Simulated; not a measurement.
## HgSe (F-43m): a volume series of phonon spectra

Wanted: mode Grüneisen parameters of HgSe and a free-energy fit over volumes.

Calculated with an electronic-structure code; DFT LDA, scalar-relativistic, plane waves, PAW.

Experimental background.

“Electronic, vibrational and thermodynamic properties of beta-HgS (metacinnabar), HgSe and HgTe” (2009, arxiv:0908.2634) quotes from earlier work for HgSe, zincblende (literature experimental value, 293 K): lattice constant a (cubic lattice constant a0) 6.085 Å.

### 1. The structure

Symmetry: F-43m, No. 216, cubic system. Conventional cell: a = 6.078 Å, b = 6.078 Å, c = 6.078 Å, α = 90.00°, β = 90.00°, γ = 90.00°. Nearest to Hg lie 4 Se at 2.63 Å. Nearest to Se lie 4 Hg at 2.63 Å. Farther neighbours and most contacts between anions are not listed.

Structure file:

```cif
data_structure
_symmetry_space_group_name_H-M 'F-43m'
_symmetry_Int_Tables_number 216
_cell_length_a 6.0780
_cell_length_b 6.0780
_cell_length_c 6.0780
_cell_angle_alpha 90.000
_cell_angle_beta 90.000
_cell_angle_gamma 90.000
_cell_volume 224.53
loop_
_atom_site_label
_atom_site_type_symbol
_atom_site_symmetry_multiplicity
_atom_site_Wyckoff_symbol
_atom_site_fract_x
_atom_site_fract_y
_atom_site_fract_z
_atom_site_occupancy
Hg1 Hg 4 a 0.00000 0.00000 0.00000 1
Se1 Se 4 d 0.25000 0.25000 0.75000 1
```

### 2. Probe on a coarse mesh

Before spending time, one coarse run tells the gap and the pressure of the starting cell.

File input.yaml:

```yaml
crystal:
  lattice:
    - [0.0, 3.039, 3.039]
    - [3.039, 0.0, 3.039]
    - [3.039, 3.039, 0.0]
  atoms:
    - { symbol: Hg, position: [0.0, 0.0, 0.0] }
    - { symbol: Se, position: [0.25, 0.25, 0.25] }
kpoints:
  mp_grid: { grid: [6, 6, 6] }
hamiltonian:
  xc: lda
scf:
  occupations: { method: gaussian, width: 0.1 }
output:
  forces: true
  stress: true
  eigenvalues: true
```

Command:

```bash
> dft run input.yaml --threads 4 --pin off --max-ram 8192MiB --backend cpu --events-out ev --progress --plain --runs-dir out
```

Numbers of over 12 decimals in the logs are rounded to 6 here.

Output:

```text
Engine: dft, aarch64-unknown-linux-gnu
Pseudopotentials: kind: paw
Pseudopotential: Hg, paw, valence charge 20, recommended cutoff 420 eV (normal), Hg.paw
Pseudopotential: Se, paw, valence charge 16, recommended cutoff 420 eV (normal), Se.paw
Functional definition: SPW92
  exchange = slater_x
  correlation = pw_c
Crystal: 2 atoms, lattice volume = 56.133 Å³
Basis set: ecut = 420 eV, 1067 PW (Γ)
Bands: 22, of which v1, the nominal top of the filled ones, is band 18 counted from 1 (17 counted from 0)
Symmetry: 24 space group operations
Space group: F-43m (ITA 216), of the structure as read, at distance tolerance 3.8e-5 Å
k-points: 16 of 216 (time reversal used)
Non-local potential: Hg, projectors of the file, l = 0: 3, l = 1: 2, l = 2: 2, l = 3: 1
Non-local potential: Se, projectors of the file, l = 0: 2, l = 1: 2, l = 2: 3, l = 3: 1
PAW form: soft (Blöchl's): semilocal exchange-correlation on the pseudo side does not see the compensation charge
PAW frozen core: Hg, regenerated for the run's functional, and the local potential with it (the file was generated under x = pbe(κ = 0.804, μ = 0.219515), c = pbe(β = 0.066725))
PAW frozen core: Se, regenerated for the run's functional, and the local potential with it (the file was generated under x = pbe(κ = 0.804, μ = 0.219515), c = pbe(β = 0.066725))
PAW one-centre angular grid: Hg, 590 points (default); XC on 64 Gauss nodes
PAW one-centre angular grid: Se, 590 points (default); XC on 64 Gauss nodes
Initial density: superposition of atomic densities (neutral atoms: chi_scale 0, normalization atom), corrected by the library's trained network
Initial wavefunctions: pseudopotential atomic-orbital guess
Functional: x = slater, c = lda
SCF iter   1: F=—  HF=-18906.052388 eV  |F-HF|=—  |Δ(HF+E_count)|=         —  Δρ=4.84e-3  dr2=1.10e-2  ethr=1.77e-3  ⟨swp⟩=5.5  Hψ=1495  notcnv=0
preconditioner: auto → none  [insulator: Δε(μ)=0.678 eV  Ē_g=11.171 eV  σ=0.100 eV  W_gap=0.67  n_scr=14 (ndim 8)  ℏωp=21.0 eV  f_vac=0.193  D(μ)=0.14/eV (n_scr^D=0)  ε∞_Penn≈4.5]
SCF iter   2: F=—  HF=-18906.050109 eV  |F-HF|=—  |Δ(HF+E_count)|=   2.28e-3  Δρ=2.23e-3  dr2=1.08e-3  ethr=3.04e-5  ⟨swp⟩=2.1  Hψ=624  notcnv=0
SCF iter   3: F=—  HF=-18906.049989 eV  |F-HF|=—  |Δ(HF+E_count)|=   1.20e-4  Δρ=7.98e-4  dr2=1.58e-4  ethr=2.99e-6  ⟨swp⟩=1.1  Hψ=367  notcnv=0
SCF iter   4: F=—  HF=-18906.049977 eV  |F-HF|=—  |Δ(HF+E_count)|=   1.15e-5  Δρ=5.09e-5  dr2=1.63e-6  ethr=4.40e-7  ⟨swp⟩=1.1  Hψ=354  notcnv=0
SCF iter   5: F=—  HF=-18906.049976 eV  |F-HF|=—  |Δ(HF+E_count)|=   1.21e-6  Δρ=2.05e-5  dr2=2.87e-7  ethr=4.52e-9  ⟨swp⟩=2.0  Hψ=625  notcnv=0
SCF iter   6: F=-18906.049976 eV  HF=-18906.049976 eV  |F-HF|=9.68e-10  |Δ(HF+E_count)|=   6.82e-8  Δρ=6.24e-6  dr2=1.34e-8  ethr=2.78e-10  ⟨swp⟩=4.9  Hψ=1418  notcnv=0
SCF 1 converged in 6 iterations: F = -18906.049976 eV  dr2 = 1.34e-8
  greatest PAW one-centre occupation: 1.000 electrons in one spin orbital (limit 2), on the Hg atom at site 0 (counted from 0), in its partial waves of l = 0
SCF converged after 6 iterations
Free energy (F): -18906.049976 eV
Harris-Foulkes:  -18906.049976 eV  (|F-HF|=9.68e-10)
Internal energy: -18906.049261 eV  (E = F + TS)
E sigma→0 (E₀):  -18906.049619 eV
Entropy (-TS):   -0.000715 eV (-0.357 meV/atom)
Fermi energy:    8.600262 eV
--- Per-component energies (eV) ---
  E_band       = -884.575961
  E_kinetic    = 722.696011
  E_local      = -5791.389723  (includes V_loc(G=0)·N_el)
  E_nonlocal   = -507.985268
  E_hartree    = 2642.773513
  E_xc         = -322.040840
  E_vxc        = -359.853546  (∫ρ·V_xc dr)
  E_paw        = -11482.130389  (= ΣΔE_a)
  E_vpaw       = -233.589826  (= ΣTr[D̂ρ^β])
  E_aug_tail   = 0.000250  (compensation charges beyond the density's cutoff)
  E_ewald      = -4170.766268
  E_core_change = 2.793455  (= ΣΔE_core)
  E_smearing   = -0.000715  (= −TS)
  E_closure    = -0.000000  (closes the sum)
  Σ components = -18906.049976   (vs F -18906.049976, Δ=0.00e0)
--- Forces (eV/Å), atoms counted from 1 ---
  atom   1  Hg     0.00000000     0.00000000    -0.00000000
  atom   2  Se    -0.00000000     0.00000000     0.00000000
  max |Σ_I F_I| component: 2.78e-17 eV/Å
--- Stress (GPa, compression-positive) ---
       -0.362999      -0.000000      -0.000000
       -0.000000      -0.362999       0.000000
       -0.000000       0.000000      -0.362999
  P = ⅓ Tr σ = -0.3630 GPa (-3.630 kbar)
--- Band table (eV; the first three rows and the last of 16) ---
  k-point 0: bands = [... 14 lower, 2.1330, 7.4114, 8.5698, 8.5698, 8.5698, 13.9592, 13.9592, 13.9592]
  k-point 1: bands = [... 14 lower, 2.1300, 6.1624, 8.2988, 8.2988, 9.2735, 13.5138, 14.3138, 14.3138]
  k-point 2: bands = [... 14 lower, 2.1514, 4.3055, 7.8105, 7.8105, 9.5437, 14.3734, 14.7013, 14.7013]
  k-point 15: bands = [... 14 lower, 2.6859, 3.2490, 5.8807, 6.1366, 11.8702, 12.6135, 15.6565, 16.0846]
```

The job ended after 0.64 s (4 threads of Arm Neoverse V1, shared host; peak memory 0.32 GiB; 1.8 s of CPU time).

This step gave:

| Quantity | Value |
| --- | --- |
| pressure | -0.3630 GPa |
| volume per atom | 28.07 Å³ |
| gap on the k-mesh | 0 eV |

The start is under -0.36 GPa at this level and looks like a metal on this mesh.

### 3. Relaxation

Phonons are second derivatives about a minimum, so cell and atoms are relaxed first, inside the symmetry of the start.

input.yaml, the sections that differ from step 2:

```yaml
kpoints:
  mp_grid: { grid: [12, 12, 12] }
relax:
  adjacent_minimum: "off"
  f_tol: 0.005
  max_steps: 80
  cell: { stress_tol: 0.05 }
# crystal, hamiltonian, scf, output: as in step 2
```

Output:

```text
[...]
Crystal: 2 atoms, lattice volume = 56.133 Å³
Basis set: ecut = 420 eV, 1067 PW (Γ)
Bands: 22, of which v1, the nominal top of the filled ones, is band 18 counted from 1 (17 counted from 0)
Symmetry: 24 space group operations
[...]
k-points: 72 of 1728 (time reversal used)
[...]
SCF iter   1: F=—  HF=-18906.061809 eV  |F-HF|=—  |Δ(HF+E_count)|=         —  Δρ=4.98e-3  dr2=1.22e-2  ethr=1.77e-3  ⟨swp⟩=5.6  Hψ=6758  notcnv=0
[...]
SCF iter   6: F=-18906.059020 eV  HF=-18906.059020 eV  |F-HF|=3.47e-9  |Δ(HF+E_count)|=   4.02e-8  Δρ=6.55e-6  dr2=1.30e-8  ethr=2.78e-10  ⟨swp⟩=5.1  Hψ=6443  notcnv=0
SCF 1 converged in 6 iterations: F = -18906.059020 eV  dr2 = 1.30e-8
[...]
relax step   1: F+E_penalty+E_count = -18906.05901986 eV  Δ(F+E_penalty+E_count) = +0.000e0 eV  max|allowed force component| = 9.252e-17 eV/Å  Δτ_max = 0.0000 Å  P = -0.420 GPa  Ω = 56.133 Å³  (6 SCF iters, dr2 threshold 1.00e-7 eV, accepted)
Crystal: 2 atoms, lattice volume = 55.565 Å³
[...]
iter 1 solved again at ethr=9.39e-8 eV; its pass at ethr=3.10e-3 eV (dr2=3.38e-5 eV) is discarded
[...]
SCF iter   4: F=-18906.059597 eV  HF=-18906.059597 eV  |F-HF|=6.55e-10  |Δ(HF+E_count)|=   3.21e-7  Δρ=4.09e-6  dr2=4.14e-9  ethr=5.56e-10  ⟨swp⟩=3.0  Hψ=6399  notcnv=0
SCF 2 converged in 4 iterations: F = -18906.059597 eV  dr2 = 4.14e-9
relax step   2: F+E_penalty+E_count = -18906.05959690 eV  Δ(F+E_penalty+E_count) = -5.770e-4 eV  max|allowed force component| = 1.561e-17 eV/Å  Δτ_max = 0.0000 Å  P = +0.162 GPa  Ω = 55.565 Å³  energy of the carried Pulay correction = +1.077e-4 eV  (4 SCF iters, dr2 threshold 2.00e-7 eV, accepted)
Crystal: 2 atoms, lattice volume = 55.722 Å³
[...]
SCF iter   4: F=-18906.059645 eV  HF=-18906.059645 eV  |F-HF|=1.82e-11  |Δ(HF+E_count)|=   2.76e-8  Δρ=1.21e-6  dr2=3.67e-10  ethr=1.83e-10  ⟨swp⟩=4.0  Hψ=5216  notcnv=0
SCF 3 converged in 4 iterations: F = -18906.059645 eV  dr2 = 3.67e-10
relax step   3: F+E_penalty+E_count = -18906.05964512 eV  Δ(F+E_penalty+E_count) = -4.822e-5 eV  max|allowed force component| = 1.446e-18 eV/Å  Δτ_max = 0.0000 Å  P = -0.002 GPa  Ω = 55.722 Å³  energy of the carried Pulay correction = +7.783e-5 eV  (4 SCF iters, dr2 threshold 6.57e-8 eV, accepted)
[...]
SCF iter   5: F=-18906.059566 eV  HF=-18906.059566 eV  |F-HF|=7.28e-12  |Δ(HF+E_count)|=  3.64e-12  Δρ=7.82e-8  dr2=1.38e-12  ethr=1.00e-12  ⟨swp⟩=5.2  Hψ=6393  notcnv=0
SCF 4 converged in 5 iterations: F = -18906.059566 eV  dr2 = 1.38e-12
relax step   4: F+E_penalty+E_count = -18906.05956638 eV  Δ(F+E_penalty+E_count) = +7.874e-5 eV  max|allowed force component| = 1.821e-17 eV/Å  Δτ_max = 0.0000 Å  P = -0.002 GPa  Ω = 55.722 Å³  stress off target by 1.92e-3 GPa  SCF on the basis re-selected at this cell (its energy is not comparable with the rows above)  (5 SCF iters)
basis re-selected at this cell: Δ(F+E_penalty+E_count) = +7.874e-5 eV, ΔP = +0.001 GPa vs the last step (what re-selecting the basis moved, of the pressure what is left beyond the Pulay correction that the steps carried, after the strain that the cell walked since its last selection, with what the two solves' SCF thresholds leave and, on support functions, any second-order correction that the steps lacked; it is no m [...]
SCF converged after 5 iterations
Free energy (F): -18906.059566 eV
[...]
Internal energy: -18906.059408 eV  (E = F + TS)
E sigma→0 (E₀):  -18906.059487 eV
Entropy (-TS):   -0.000158 eV (-0.079 meV/atom)
Fermi energy:    8.753532 eV
[...]
--- Stress (GPa, compression-positive) ---
       -0.001919      -0.000000      -0.000000
       -0.000000      -0.001919       0.000000
       -0.000000       0.000000      -0.001919
  P = ⅓ Tr σ = -0.0019 GPa (-0.019 kbar)
--- Band table (eV; the first three rows and the last of 72) ---
  k-point 0: bands = [... 14 lower, 2.2243, 7.5423, 8.6887, 8.6887, 8.6887, 14.0732, 14.0732, 14.0732]
  k-point 1: bands = [... 14 lower, 2.2227, 7.1078, 8.6125, 8.6125, 8.9910, 13.8359, 14.1779, 14.1779]
  k-point 2: bands = [... 14 lower, 2.2212, 6.2780, 8.4137, 8.4137, 9.3982, 13.6313, 14.4314, 14.4314]
  k-point 71: bands = [... 14 lower, 2.8514, 3.2727, 5.8490, 6.1996, 12.2555, 13.6619, 14.6143, 15.9441]
--- Relaxed structure (3 steps of the walk, 3 accepted, 1 SCFs on fresh bases) ---
  F+E_penalty+E_count = -18906.05956638 eV   max|allowed force component| = 1.821e-17 eV/Å   (the final SCF, on the basis selected at the relaxed cell)
  cell:  # Å, volume = 55.7217 Å³
    - [0, 3.031551, 3.031551]
    - [3.031551, 0, 3.031551]
    - [3.031551, 3.031551, 0]
  atoms:
    - { symbol: Hg, position: [0, 0, 0] }
    - { symbol: Se, position: [0.25, 0.25, 0.25] }
```

Run time: 7.7 s. Hardware: 4 threads; peak memory 0.44 GiB.

Relaxation path:

| step | energy less that of the first step (eV) | largest force component (eV/Å) | pressure (GPa) | volume (Å³) |
| --- | --- | --- | --- | --- |
| 1 | 0.0000 | 0.0000 | -0.42 | 56.13 |
| 2 | -0.0006 | 0.0000 | 0.16 | 55.56 |
| 3 | -0.0006 | 0.0000 | 0.00 | 55.72 |
| 4* | -0.0005 | 0.0000 | 0.00 | 55.72 |

Relaxation steps marked * repeat the geometry before them on a plane-wave basis chosen anew for their cell, so energy and pressure can jump there.

The run keeps the 24 symmetry operations that it works with, so distortions that break them were not tested.

| conventional cell, symmetrised | before | after | change |
| --- | --- | --- | --- |
| a (Å) | 6.078 | 6.063 | -0.2 % |
| b (Å) | 6.078 | 6.063 | -0.2 % |
| c (Å) | 6.078 | 6.063 | -0.2 % |
| volume (Å³/atom) | 28.07 | 27.86 | -0.7 % |

The relaxed structure:

```xyz
2
Lattice="0.0000 3.0316 3.0316 3.0316 0.0000 3.0316 3.0316 3.0316 0.0000" Properties=species:S:1:pos:R:3 pbc="T T T"
Hg    0.0000    0.0000    0.0000
Se    1.5158    1.5158    1.5158
```

Numbers from this step:

| Property | Result |
| --- | --- |
| pressure | -0.001919 GPa |
| volume per atom | 27.86 Å³ |

The relaxation ends with a pressure of 0.00 GPa.

### 4. Tight relaxation

The relaxation is repeated with tighter thresholds on force and stress, since phonons are sensitive to what is left; a change of mesh or smearing in the input moves the cell too.

input.yaml, the sections that differ from step 3:

```yaml
crystal:
  lattice:
    - [0.0, 3.0315508932, 3.0315508932]
    - [3.0315508932, 0.0, 3.0315508932]
    - [3.0315508932, 3.0315508932, 0.0]
  atoms:
    - { symbol: Hg, position: [0.0, 0.0, 0.0] }
    - { symbol: Se, position: [0.25, 0.25, 0.25] }
scf:
  occupations: { method: methfessel_paxton, width: 0.2 }
relax:
  adjacent_minimum: "off"
  f_tol: 0.001
  max_steps: 60
  cell: { stress_tol: 0.01 }
# kpoints, hamiltonian, output: as in step 3
```

Output:

```text
[...]
Crystal: 2 atoms, lattice volume = 55.722 Å³
Basis set: ecut = 420 eV, 1067 PW (Γ)
Bands: 22, of which v1, the nominal top of the filled ones, is band 18 counted from 1 (17 counted from 0)
Symmetry: 24 space group operations
[...]
k-points: 72 of 1728 (time reversal used)
[...]
k-point 71: bands = [... 14 lower, 2.8514, 3.2727, 5.8490, 6.1996, 12.2555, 13.6619, 14.6143, 15.9441]
--- Relaxed structure (1 steps of the walk, 1 accepted, 1 SCFs on fresh bases) ---
[...]
cell:  # Å, volume = 55.7217 Å³
    - [0.0, 3.0315508932, 3.0315508932]
    - [3.0315508932, 0.0, 3.0315508932]
    - [3.0315508932, 3.0315508932, 0.0]
  atoms:
    - { symbol: Hg, position: [0.0, 0.0, 0.0] }
    - { symbol: Se, position: [0.250000, 0.250000, 0.250000] }
[key lines of the parts left out:]
SCF converged after 6 iterations
Free energy (F): -18906.059216 eV
Fermi energy:    8.737946 eV
P = ⅓ Tr σ = -0.0046 GPa (-0.046 kbar)
```

Elapsed: 4.4 s, on 4 threads; peak memory 0.43 GiB; 16 s of CPU time.

Little changed from the start: no atom moved by 0.005 Å and no cell edge by 0.1 %.

This step gave:

* pressure: -0.004594 GPa

The residual pressure is -0.0046 GPa, small enough for phonons.

[end of part 1 of 4]

[Logs are printed without paths, hosts, clocks, repeated set-up lines and the standing remarks that a program may print on its own settings, such as how far it seeks lower states.]

[Hosts, paths, dates, database ids (printed as entryN), source tags and the programs' standing remarks are cut or masked in the printed files.]

[A step with changed settings may run another functional than the one named; its input shows which.]

[Of the runs on displaced cells, only some may be shown.]
